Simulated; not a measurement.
## Charge state −1 of Te_O in Li2O (Fm-3m)

Aim: the structure, spin and electronic states of Te_O in Li2O (Fm-3m) with charge −1. The model is a cell of 81 host atoms with 1 O taken out and 1 Te put in.

Method: plane-wave PAW DFT, PBEsol and r2SCAN; relaxation and single points of a defect supercell at fixed charge in a uniform background.

## Step 1: Set-up

The cell holds 81 atoms: 54 Li, 26 O and 1 Te. Its edges and angles: a = 9.712 Å, b = 9.712 Å, c = 9.712 Å, α = 60.0°, β = 60.0°, γ = 60.0°. It derives from Li2O (space group Fm-3m). Nearest the centre at fractional (0.667, 0.333, 0.667): Te72 at 0.00 Å, Li62 at 1.98 Å, Li44 at 1.98 Å, Li58 at 1.98 Å, Li40 at 1.98 Å, Li31 at 1.98 Å, Li68 at 1.98 Å, Li34 at 1.98 Å. The cell carries charge −1.

Structure file:

```xyz
81
Lattice="0.0000 6.8672 6.8672 6.8672 0.0000 6.8672 6.8672 6.8672 0.0000" Properties=species:S:1:pos:R:3 pbc="T T T"
Li    3.4336    3.4336    3.4336
Li    1.1445    1.1445    1.1445
O     0.0000    0.0000    0.0000
Li    5.7227    5.7227    3.4336
Li    3.4336    3.4336    1.1445
O     2.2891    2.2891    0.0000
Li    8.0117    8.0117    3.4336
Li    5.7227    5.7227    1.1445
O     4.5781    4.5781    0.0000
Li    5.7227    3.4336    5.7227
Li    3.4336    1.1445    3.4336
O     2.2891    0.0000    2.2891
Li    8.0117    5.7227    5.7227
Li    5.7227    3.4336    3.4336
O     4.5781    2.2891    2.2891
Li   10.3008    8.0117    5.7227
Li    8.0117    5.7227    3.4336
O     6.8672    4.5781    2.2891
Li    8.0117    3.4336    8.0117
Li    5.7227    1.1445    5.7227
O     4.5781    0.0000    4.5781
Li   10.3008    5.7227    8.0117
Li    8.0117    3.4336    5.7227
O     6.8672    2.2891    4.5781
Li   12.5898    8.0117    8.0117
Li   10.3008    5.7227    5.7227
O     9.1563    4.5781    4.5781
Li    3.4336    5.7227    5.7227
Li    1.1445    3.4336    3.4336
O     0.0000    2.2891    2.2891
Li    5.7227    8.0117    5.7227
Li    3.4336    5.7227    3.4336
O     2.2891    4.5781    2.2891
Li    8.0117   10.3008    5.7227
Li    5.7227    8.0117    3.4336
O     4.5781    6.8672    2.2891
Li    5.7227    5.7227    8.0117
Li    3.4336    3.4336    5.7227
O     2.2891    2.2891    4.5781
Li    8.0117    8.0117    8.0117
Li    5.7227    5.7227    5.7227
O     4.5781    4.5781    4.5781
Li   10.3008   10.3008    8.0117
Li    8.0117    8.0117    5.7227
O     6.8672    6.8672    4.5781
Li    8.0117    5.7227   10.3008
Li    5.7227    3.4336    8.0117
O     4.5781    2.2891    6.8672
Li   10.3008    8.0117   10.3008
Li    8.0117    5.7227    8.0117
O     6.8672    4.5781    6.8672
Li   12.5898   10.3008   10.3008
Li   10.3008    8.0117    8.0117
O     9.1563    6.8672    6.8672
Li    3.4336    8.0117    8.0117
Li    1.1445    5.7227    5.7227
O     0.0000    4.5781    4.5781
Li    5.7227   10.3008    8.0117
Li    3.4336    8.0117    5.7227
O     2.2891    6.8672    4.5781
Li    8.0117   12.5898    8.0117
Li    5.7227   10.3008    5.7227
O     4.5781    9.1563    4.5781
Li    5.7227    8.0117   10.3008
Li    3.4336    5.7227    8.0117
O     2.2891    4.5781    6.8672
Li    8.0117   10.3008   10.3008
Li    5.7227    8.0117    8.0117
O     4.5781    6.8672    6.8672
Li   10.3008   12.5898   10.3008
Li    8.0117   10.3008    8.0117
Te    6.8672    9.1563    6.8672
Li    8.0117    8.0117   12.5898
Li    5.7227    5.7227   10.3008
O     4.5781    4.5781    9.1563
Li   10.3008   10.3008   12.5898
Li    8.0117    8.0117   10.3008
O     6.8672    6.8672    9.1563
Li   12.5898   12.5898   12.5898
Li   10.3008   10.3008   10.3008
O     9.1563    9.1563    9.1563
```

Known beforehand: the electronic dielectric constant, 2.94, and the static one, 7.44, from a response run on this crystal (DFPT, PBEsol) at that run's own cell.

The cell's shortest repeat is 9.7 Å.

Spin is on, and the cell's moment is fixed at 1 μB.

## Step 2: Relaxation, PBEsol

Random displacements of about 0.05 Å break the site symmetry at the start, so that the relaxation can reach a distorted minimum if there is one. Forces are taken at one point at (¼, ¼, ¼). The cell holds 1 electron more than the neutral one, with a uniform background that keeps it neutral on the whole. The electron count is odd, so at least one spin is unpaired; this run locks the moment at 1 μB.

The input, qm1_M1.relax/input.yaml:

```yaml
crystal:
  lattice:
    - [0.0, 2.28906309, 2.28906309]
    - [2.28906309, 0.0, 2.28906309]
    - [2.28906309, 2.28906309, 0.0]
  atoms:
    - { symbol: Li, position: [0.75, 0.75, 0.75] }
    - { symbol: Li, position: [0.25, 0.25, 0.25] }
    - { symbol: O, position: [0.0, 0.0, 0.0] }
  supercell: [3, 3, 3]
  defects: [{ substitution: { at: 71, symbol: Te } }]
total_charge: -1
basis:
  ecutwfc: 420
  xc_grid: 2
hamiltonian:
  xc: pbesol
  pseudopotentials: { kind: paw, paw: { folder: soft_1 }, xc_functional: pbe }
kpoints:
  mp_grid: { grid: [1, 1, 1], shift: [0.25, 0.25, 0.25] }
magnetization:
  spin_polarized: true
  initial_magnetization: 1
  spin_locking: { lock_magnetization: hard }
scf:
  occupations: { method: fixed }
  max_iter: 80
output:
  forces: true
  charged_corrections: { epsilon: 2.94, static_epsilon: 7.44 }
relax:
  f_tol: 0.02
  max_steps: 80
  random_displacement: { amplitude: 0.05, seed: 890 }
checkpoint:
  write: "../qm1_M1.relax.run"
  compress: false
  write_wavefunctions: true
  write_every: 100000
```

Started as:

```bash
> dft run input.yaml --threads 4 --pin off --max-ram 7536MiB --backend cpu --events-out ev --progress --plain --runs-dir out
```

Numbers of over 12 decimals in the logs are rounded to 6 here.

Log:

```text
[... repeated set-up lines and file paths are left out, and long positions are rounded to six places ...]
Engine: dft, aarch64-unknown-linux-gnu
Pseudopotentials: kind: paw
Pseudopotential: Li, paw, valence charge 3, recommended cutoff 420 eV (normal), soft_1/Li.paw
Pseudopotential: O, paw, valence charge 6, recommended cutoff 420 eV (normal), soft_1/O.paw
Pseudopotential: Te, paw, valence charge 16, recommended cutoff 420 eV (normal), soft_1/Te.paw
Functional definition: PBEsol
  exchange = pbesol_x
  correlation = pbesol_c
Crystal: 81 atoms, lattice volume = 647.690 Å³
Basis set: ecut = 420 eV, 12627 PW (Γ), exchange–correlation on 144×144×144 points (8 copies of the dense FFT grid, shifted against one another)
Bands: 249, of which v1, the nominal top of the filled ones, is band 168 counted from 1 (167 counted from 0)
Symmetry: 1 space group operations
k-points: 1
Non-local potential: Li, projectors of the file, l = 0: 3, l = 1: 2, l = 2: 1
Non-local potential: O, projectors of the file, l = 0: 2, l = 1: 2, l = 2: 1
Non-local potential: Te, projectors of the file, l = 0: 2, l = 1: 2, l = 2: 2, l = 3: 1
PAW form: soft (Blöchl's): semilocal exchange-correlation on the pseudo side does not see the compensation charge
PAW frozen core: O, regenerated for the run's functional, and the local potential with it (the file was generated under x = pbe(κ = 0.804, μ = 0.219515), c = pbe(β = 0.066725))
PAW frozen core: Te, regenerated for the run's functional, and the local potential with it (the file was generated under x = pbe(κ = 0.804, μ = 0.219515), c = pbe(β = 0.066725))
PAW one-centre angular grid: Li, 110 points (default); XC on 64 Gauss nodes
PAW one-centre angular grid: O, 110 points (default); XC on 64 Gauss nodes
PAW one-centre angular grid: Te, 590 points (default); XC on 64 Gauss nodes
Initial density: superposition of atomic densities (chi_scale 0.1, normalization cell, long waves kept (reshape's long-wave potential 0.84 eV rms))
Starting moments: Σ|m| = 1 μB on 81 of 81 sites
Initial wavefunctions: pseudopotential atomic-orbital guess
Functional: x = pbesol(κ = 0.804, μ = 0.123457), c = pbesol(β = 0.046)
SCF iter   1: F=—  HF=-32517.809896 eV  |F-HF|=—  |Δ(HF+E_count)|=         —  Δρ=3.23e-2 (↑3.13e-2 ↓3.23e-2)  dr2=4.71e1  dr2_m=5.65e-2  M=1.000 μB ∫|m|=1.014 μB  β_m=0.30  ethr=3.10e-3  ⟨swp⟩=7.0  Hψ=1672  notcnv=0  defer=150
preconditioner: auto → Resta (q_TF=auto, 2.444 Å⁻¹)  ε∞=3.0  [insulator: Δε(μ)=0.110 eV  Ē_g=15.173 eV  n_scr=168 (ndim 8)  ℏωp=21.5 eV  f_vac=0.000  ε∞_Penn≈3.0]
spin=Collinear: Resta preconditioning applied to the charge; magnetization (m = ρ↑ − ρ↓) channel mixes plain (no charge-response kernel on spin).
SCF iter   2: F=—  HF=-32509.678029 eV  |F-HF|=—  |Δ(HF+E_count)|=    8.13e0  Δρ=1.99e-2 (↑1.89e-2 ↓1.99e-2)  dr2=1.88e1  dr2_m=2.58e-2  M=1.000 μB ∫|m|=1.019 μB  β_m=0.52  ethr=3.10e-3  ⟨swp⟩=4.0  Hψ=753  notcnv=0  defer=158
SCF iter   3: F=—  HF=-32506.592992 eV  |F-HF|=—  |Δ(HF+E_count)|=    3.09e0  Δρ=9.37e-3 (↑9.29e-3 ↓9.37e-3)  dr2=1.82e0  dr2_m=3.85e-3  M=1.000 μB ∫|m|=1.060 μB  β_m=0.52  ethr=3.10e-3  ⟨swp⟩=4.5  Hψ=682  notcnv=0  defer=157
SCF iter   4: F=—  HF=-32506.356626 eV  |F-HF|=—  |Δ(HF+E_count)|=   2.36e-1  Δρ=2.62e-3 (↑2.50e-3 ↓2.62e-3)  dr2=1.69e-1  dr2_m=3.91e-3  M=1.000 μB ∫|m|=1.080 μB  β_m=0.68  ethr=5.44e-4  ⟨swp⟩=4.0  Hψ=717  notcnv=0  defer=159
SCF iter   5: F=—  HF=-32506.390942 eV  |F-HF|=—  |Δ(HF+E_count)|=   3.43e-2  Δρ=1.06e-3 (↑8.90e-4 ↓1.06e-3)  dr2=2.60e-2  dr2_m=2.55e-4  M=1.000 μB ∫|m|=1.114 μB  β_m=0.69  ethr=5.04e-5  ⟨swp⟩=3.5  Hψ=664  notcnv=0  defer=159
SCF iter   6: F=—  HF=-32506.392346 eV  |F-HF|=—  |Δ(HF+E_count)|=   1.40e-3  Δρ=5.10e-4 (↑5.10e-4 ↓4.92e-4)  dr2=5.49e-3  dr2_m=7.21e-5  M=1.000 μB ∫|m|=1.131 μB  β_m=0.65  ethr=7.77e-6  ⟨swp⟩=3.5  Hψ=571  notcnv=0  defer=159
SCF iter   7: F=—  HF=-32506.392681 eV  |F-HF|=—  |Δ(HF+E_count)|=   3.35e-4  Δρ=1.34e-4 (↑1.34e-4 ↓1.28e-4)  dr2=2.90e-4  dr2_m=2.32e-5  M=1.000 μB ∫|m|=1.137 μB  β_m=0.79  ethr=1.64e-6  ⟨swp⟩=2.0  Hψ=673  notcnv=0  defer=159
SCF iter   8: F=—  HF=-32506.392863 eV  |F-HF|=—  |Δ(HF+E_count)|=   1.81e-4  Δρ=4.90e-5 (↑4.90e-5 ↓4.75e-5)  dr2=4.82e-5  dr2_m=1.60e-6  M=1.000 μB ∫|m|=1.141 μB  β_m=0.75  ethr=8.66e-8  ⟨swp⟩=2.5  Hψ=527  notcnv=0  defer=159
SCF iter   9: F=—  HF=-32506.392866 eV  |F-HF|=—  |Δ(HF+E_count)|=   3.60e-6  Δρ=2.50e-5 (↑2.50e-5 ↓2.32e-5)  dr2=1.26e-5  dr2_m=2.27e-7  M=1.000 μB ∫|m|=1.142 μB  β_m=0.67  ethr=2.99e-9  ⟨swp⟩=5.0  Hψ=1242  notcnv=0
SCF iter  10: F=-32506.392865 eV  HF=-32506.392865 eV  |F-HF|=4.11e-8  |Δ(HF+E_count)|=   1.12e-6  Δρ=4.55e-6 (↑4.55e-6 ↓4.05e-6)  dr2=4.19e-7  dr2_m=2.78e-8  M=1.000 μB ∫|m|=1.142 μB  ethr=2.99e-9  ⟨swp⟩=4.0  Hψ=1013  notcnv=0
SCF 1 converged in 10 iterations: F = -32506.392865 eV  dr2 = 4.19e-7
  greatest PAW one-centre occupation: 1.001 electrons in one spin orbital (limit 2), on the Li atom at site 43 (counted from 0), in its partial waves of l = 0
relax step   1: F+E_penalty+E_count = -32506.39286510 eV  Δ(F+E_penalty+E_count) = +0.000e0 eV  max|allowed force component| = 3.545e0 eV/Å  Δτ_max = 0.0000 Å  (10 SCF iters, dr2 threshold 1.00e-5 eV, accepted)
[... the SCF cycles and remarks between the steps are left out from here to the last step ...]
relax step   2: F+E_penalty+E_count = -32511.76208713 eV  Δ(F+E_penalty+E_count) = -5.369e0 eV  max|allowed force component| = 1.435e0 eV/Å  Δτ_max = 0.1856 Å  (8 SCF iters, dr2 threshold 1.00e-4 eV, accepted)
relax step   3: F+E_penalty+E_count = -32513.45031171 eV  Δ(F+E_penalty+E_count) = -1.688e0 eV  max|allowed force component| = 2.208e-1 eV/Å  Δτ_max = 0.2000 Å  (8 SCF iters, dr2 threshold 1.00e-4 eV, accepted)
relax step   4: F+E_penalty+E_count = -32513.46896811 eV  Δ(F+E_penalty+E_count) = -1.866e-2 eV  max|allowed force component| = 2.244e-1 eV/Å  Δτ_max = 0.0487 Å  (10 SCF iters, dr2 threshold 3.05e-6 eV, accepted)
relax step   5: F+E_penalty+E_count = -32513.53087433 eV  Δ(F+E_penalty+E_count) = -6.191e-2 eV  max|allowed force component| = 7.629e-2 eV/Å  Δτ_max = 0.0290 Å  (9 SCF iters, dr2 threshold 3.15e-6 eV, accepted)
relax step   6: F+E_penalty+E_count = -32513.54286219 eV  Δ(F+E_penalty+E_count) = -1.199e-2 eV  max|allowed force component| = 1.126e-1 eV/Å  Δτ_max = 0.0084 Å  (9 SCF iters, dr2 threshold 6.73e-7 eV, accepted)
relax step   7: F+E_penalty+E_count = -32513.55593355 eV  Δ(F+E_penalty+E_count) = -1.307e-2 eV  max|allowed force component| = 8.475e-2 eV/Å  Δτ_max = 0.0118 Å  (8 SCF iters, dr2 threshold 1.47e-6 eV, accepted)
relax step   8: F+E_penalty+E_count = -32513.55834225 eV  Δ(F+E_penalty+E_count) = -2.409e-3 eV  max|allowed force component| = 6.867e-2 eV/Å  Δτ_max = 0.0260 Å  (7 SCF iters, dr2 threshold 4.07e-6 eV, accepted)
relax step   9: F+E_penalty+E_count = -32513.56290265 eV  Δ(F+E_penalty+E_count) = -4.560e-3 eV  max|allowed force component| = 2.608e-2 eV/Å  Δτ_max = 0.0084 Å  (6 SCF iters, dr2 threshold 2.67e-6 eV, accepted)
relax step  10: F+E_penalty+E_count = -32513.56382365 eV  Δ(F+E_penalty+E_count) = -9.210e-4 eV  max|allowed force component| = 1.890e-2 eV/Å  Δτ_max = 0.0052 Å  (8 SCF iters, accepted)
SCF iter   1: F=—  HF=-32513.566316 eV  |F-HF|=—  |Δ(HF+E_count)|=         —  Δρ=7.77e-4 (↑7.77e-4 ↓3.15e-4)  dr2=1.86e-2  dr2_m=7.78e-4  M=1.000 μB ∫|m|=1.130 μB  β_m=0.30  ethr=5.59e-5  ⟨swp⟩=5.0  Hψ=807  notcnv=0  defer=159
SCF iter   2: F=—  HF=-32513.564535 eV  |F-HF|=—  |Δ(HF+E_count)|=   1.78e-3  Δρ=4.52e-4 (↑4.52e-4 ↓2.12e-4)  dr2=5.94e-3  dr2_m=2.44e-4  M=1.000 μB ∫|m|=1.128 μB  β_m=0.49  ethr=5.54e-6  ⟨swp⟩=1.0  Hψ=514  notcnv=0  defer=159
SCF iter   3: F=—  HF=-32513.563746 eV  |F-HF|=—  |Δ(HF+E_count)|=   7.89e-4  Δρ=8.72e-5 (↑8.44e-5 ↓8.72e-5)  dr2=2.23e-4  dr2_m=4.27e-6  M=1.000 μB ∫|m|=1.123 μB  β_m=0.53  ethr=1.77e-6  ⟨swp⟩=2.0  Hψ=469  notcnv=0  defer=158
SCF iter   4: F=—  HF=-32513.563752 eV  |F-HF|=—  |Δ(HF+E_count)|=   5.51e-6  Δρ=4.08e-5 (↑4.08e-5 ↓3.99e-5)  dr2=4.63e-5  dr2_m=1.95e-6  M=1.000 μB ∫|m|=1.122 μB  β_m=0.66  ethr=6.67e-8  ⟨swp⟩=2.0  Hψ=499  notcnv=0  defer=152
SCF iter   5: F=—  HF=-32513.564415 eV  |F-HF|=—  |Δ(HF+E_count)|=   6.63e-4  Δρ=8.41e-6 (↑8.41e-6 ↓7.98e-6)  dr2=1.54e-6  dr2_m=1.51e-7  M=1.000 μB ∫|m|=1.122 μB  β_m=0.81  ethr=1.38e-8  ⟨swp⟩=2.5  Hψ=531  notcnv=0  defer=150
SCF iter   6: F=—  HF=-32513.564416 eV  |F-HF|=—  |Δ(HF+E_count)|=   1.12e-6  Δρ=6.95e-6 (↑6.95e-6 ↓6.36e-6)  dr2=8.96e-7  dr2_m=1.24e-8  M=1.000 μB ∫|m|=1.122 μB  β_m=0.69  ethr=4.60e-10  ⟨swp⟩=2.0  Hψ=678  notcnv=0  defer=150
iter 7 did not close the SCF: its close was put off for a magnetic moment that had not settled (scf_convergence_deferred on its scf_iter line)
SCF iter   7: F=-32513.564416 eV  HF=-32513.564416 eV  |F-HF|=2.51e-8  |Δ(HF+E_count)|=   1.47e-7  Δρ=1.68e-6 (↑1.44e-6 ↓1.68e-6)  dr2=6.11e-8  dr2_m=2.99e-9  M=1.000 μB ∫|m|=1.122 μB  β_m=0.76  ethr=2.99e-11  ⟨swp⟩=2.0  Hψ=1286  notcnv=0
iter 8 did not close the SCF: its close was put off for a magnetic moment that had not settled (scf_convergence_deferred on its scf_iter line)
SCF iter   8: F=-32513.564416 eV  HF=-32513.564416 eV  |F-HF|=2.36e-10  |Δ(HF+E_count)|=   1.92e-9  Δρ=4.50e-7 (↑4.50e-7 ↓3.51e-7)  dr2=3.35e-9  dr2_m=4.36e-10  M=1.000 μB ∫|m|=1.122 μB  β_m=0.87  ethr=1.82e-11  ⟨swp⟩=1.0  Hψ=1025  notcnv=0
SCF iter   9: F=-32513.564416 eV  HF=-32513.564416 eV  |F-HF|=7.35e-10  |Δ(HF+E_count)|=   1.68e-9  Δρ=2.35e-7 (↑2.35e-7 ↓2.29e-7)  dr2=1.06e-9  dr2_m=2.83e-11  M=1.000 μB ∫|m|=1.122 μB  ethr=1.00e-12  ⟨swp⟩=1.0  Hψ=1071  notcnv=0
SCF 11 converged in 9 iterations: F = -32513.564416 eV  dr2 = 1.06e-9
relax step  11: F+E_penalty+E_count = -32513.56441561 eV  Δ(F+E_penalty+E_count) = -5.920e-4 eV  max|allowed force component| = 9.763e-3 eV/Å  Δτ_max = 0.0115 Å  (9 SCF iters, accepted)
NSCF: frozen V_eff on 1 k-points
the band table was solved once a step of the walk had ended and its energy, with any forces and stress, was formed, with the checks that follow a solve (2416 applications of the Hamiltonian). They found nothing against the state; [...]
SCF converged after 9 iterations
Stability checked in part: among states of this total moment the steps that led to this state did not find it unstable. No probe was made; neither looks for a lower state of another moment (fixed_total_moment; see scf.lower_state_search)
Magnetization: 1.0000 μB (168.0000 up, 167.0000 down)
Absolute magnetization: 1.1221 μB (∫|ρ↑−ρ↓|, with the PAW one-centre terms)
Spin contamination: 0.0031 ħ² per cell (⟨S²⟩ above its minimum at these occupations)
Per-site moments (μB) at R_I (Å): [(0.00851084, 0.789938), (0.00134537, 0.805376), (-0.00100322, 0.806863), [... 78 left out ...]
Free energy (F): -32513.564416 eV
Harris-Foulkes:  -32513.564416 eV  (|F-HF|=7.35e-10)
Internal energy: -32513.564416 eV  (E = F + TS)
E sigma→0 (E₀):  -32513.564416 eV
Fermi energy:    8.528423 (↑ 8.528423, ↓ 4.687775) eV
--- Per-component energies (eV) ---
  E_band       = -4737.036986
  E_kinetic    = 5574.729522
  E_local      = -16482.207783  (includes V_loc(G=0)·N_el)
  E_nonlocal   = 415.991909
  E_hartree    = 5684.067330
  E_xc         = -2510.655879
  E_vxc        = -3178.825391  (∫ρ·V_xc dr)
  E_paw        = -9911.350899  (= ΣΔE_a)
  E_vpaw       = -2434.893734  (= ΣTr[D̂ρ^β])
  E_aug_tail   = 0.035621  (compensation charges beyond the density's cutoff)
  E_ewald      = -15285.466534
  E_core_change = 1.292297  (= ΣΔE_core)
  E_smearing   = -0.000000  (= −TS)
  E_closure    = -0.000000  (closes the sum)
  E_deformation_potential = -18.309018  (in the stress; not in F)
  Σ components = -32513.564416   (vs F -32513.564416, Δ=0.00e0)
--- Forces (eV/Å), atoms counted from 1 ---
  atom   1  Li     0.00147276    -0.00018372    -0.00048145
  atom   2  Li     0.00072096    -0.00001177     0.00019503
  [... 28 atoms left out ...]
  atom  31  Li    -0.00144567    -0.00118202    -0.00489493
  [... 2 atoms left out ...]
  atom  34  Li    -0.00078629    -0.00096984    -0.00072529
  [... 5 atoms left out ...]
  atom  40  Li     0.00224851    -0.00132918     0.00186192
  [... 3 atoms left out ...]
  atom  44  Li     0.00134703    -0.00060031    -0.00397279
  [... 13 atoms left out ...]
  atom  58  Li    -0.00083530     0.00129330     0.00221114
  [... 3 atoms left out ...]
  atom  62  Li    -0.00125889     0.00151377    -0.00364482
  [... 3 atoms left out ...]
  atom  66  O     -0.00020142    -0.00061376    -0.00382364
  [... 1 atom left out ...]
  atom  68  Li    -0.00305884    -0.00266104     0.00308565
  [... 2 atoms left out ...]
  atom  71  Li     0.00217151     0.00224522     0.00223687
  atom  72  Te     0.00183410     0.00186261    -0.00024100
  [... 9 atoms left out ...]
  max |Σ_I F_I| component: 5.02e-6 eV/Å
--- Charged-cell corrections in eV (Makov–Payne, q = -1.000 e, ε = 7.440) ---
  F (periodic)     = -32513.564416  (uncorrected; the corrections below are reported, never added to it)
  E_corr1          = +0.323047  (monopole, q²α_M/2εL)
  F Makov-Payne    = -32513.241368  (F + E_corr1; no measured alignment; for a localised charge, not one spread in a band: unchecked)
  no potential alignment in this run, which stands beside a crystal: run the host's input off dft write-host-input, and read the two finished runs by dft place-levels (neither reads a slab, a wire or a sheet, whose cell leaves a vacuum)
--- Band table (eV) ---
  k-point 0 ↑: bands = ["-39.0069", "-38.9698", "-38.9385", "-38.9230", [... 241 left out ...] "16.5866", "16.5876", "16.6876", "16.7037"]
  k-point 0 ↓: bands = ["-39.0035", "-38.9661", "-38.9350", "-38.9196", [... 241 left out ...] "16.6206", "16.6552", "16.7682", "16.7977"]
--- Relaxed structure (11 steps of the walk, 11 accepted, 0 SCFs on fresh bases) ---
  F+E_penalty+E_count = -32513.56441561 eV   max|allowed force component| = 9.763e-3 eV/Å
  atoms:
    - { symbol: Li, position: [0.253015, 0.250142, 0.246889] }
    - { symbol: Li, position: [0.083737, 0.081713, 0.084471] }
    [... 28 atoms left out ...]
    - { symbol: Li, position: [0.568080, 0.235203, 0.567973] }
    [... 2 atoms left out ...]
    - { symbol: Li, position: [0.565603, 0.232710, 0.968799] }
    [... 5 atoms left out ...]
    - { symbol: Li, position: [0.568333, 0.628871, 0.567669] }
    [... 3 atoms left out ...]
    - { symbol: Li, position: [0.369188, 0.433480, 0.764933] }
    [... 13 atoms left out ...]
    - { symbol: Li, position: [0.961759, 0.235409, 0.567691] }
    [... 3 atoms left out ...]
    - { symbol: Li, position: [0.766318, 0.036310, 0.764962] }
    [... 3 atoms left out ...]
    - { symbol: O, position: [0.671107, 0.338223, 0.005690] }
    [... 1 atom left out ...]
    - { symbol: Li, position: [0.764675, 0.431815, 0.373758] }
    [... 2 atoms left out ...]
    - { symbol: Li, position: [0.766659, 0.433782, 0.764345] }
    - { symbol: Te, position: [0.665224, 0.332342, 0.670814] }
    [... 9 atoms left out ...]
```

It took 3.3 min on 4 threads of Arm Neoverse V1, shared host; peak memory 2.1 GiB.

Step by step:

```csv
step,energy less that of the first step (eV),largest force component (eV/Å)
1,0.0000,3.5455
2,-5.3692,1.4355
3,-7.0574,0.2208
4,-7.0761,0.2244
5,-7.1380,0.0763
6,-7.1500,0.1126
7,-7.1631,0.0847
8,-7.1655,0.0687
9,-7.1700,0.0261
10,-7.1710,0.0189
11,-7.1716,0.0098
```

The atoms that moved most (Å, from the sites as typed, ahead of the random displacement, the mean shift of all atoms taken out):

```csv
atom,dx,dy,dz,length
Li34,0.235,0.235,-0.240,0.410
Li71,0.212,0.212,0.232,0.379
Li44,0.214,-0.225,-0.211,0.375
Li62,-0.224,0.214,-0.211,0.375
Li31,-0.211,-0.211,-0.206,0.363
Li58,-0.212,0.201,0.209,0.359
Li40,0.201,-0.212,0.210,0.359
Li68,-0.195,-0.195,0.205,0.343
```

The largest force component ends at 0.0098 eV/Å, within the tolerance of 0.02 eV/Å. The energy fell by 7.17 eV, counted from the randomly displaced start.

Neighbours of Te72 at the end:

```csv
atom,distance (Å)
Li62,2.348
Li44,2.348
Li71,2.351
Li40,2.352
Li58,2.352
Li68,2.356
Li31,2.356
Li34,2.363
```

(Continued in part 2 of 3.)

[Logs are printed without paths, hosts, clocks, repeated set-up lines and the standing remarks that a program may print on its own settings, such as how far it seeks lower states.]

[Hosts, paths, dates, database ids (printed as entryN), source tags and the programs' standing remarks are cut or masked in the printed files.]

[A defect's name tells the site on which it was built; relaxed atoms can leave that site.]

[For some hosts the program warned that the k-mesh of the response run may be too coarse for force constants and the static dielectric constant; such warnings are not shown here.]
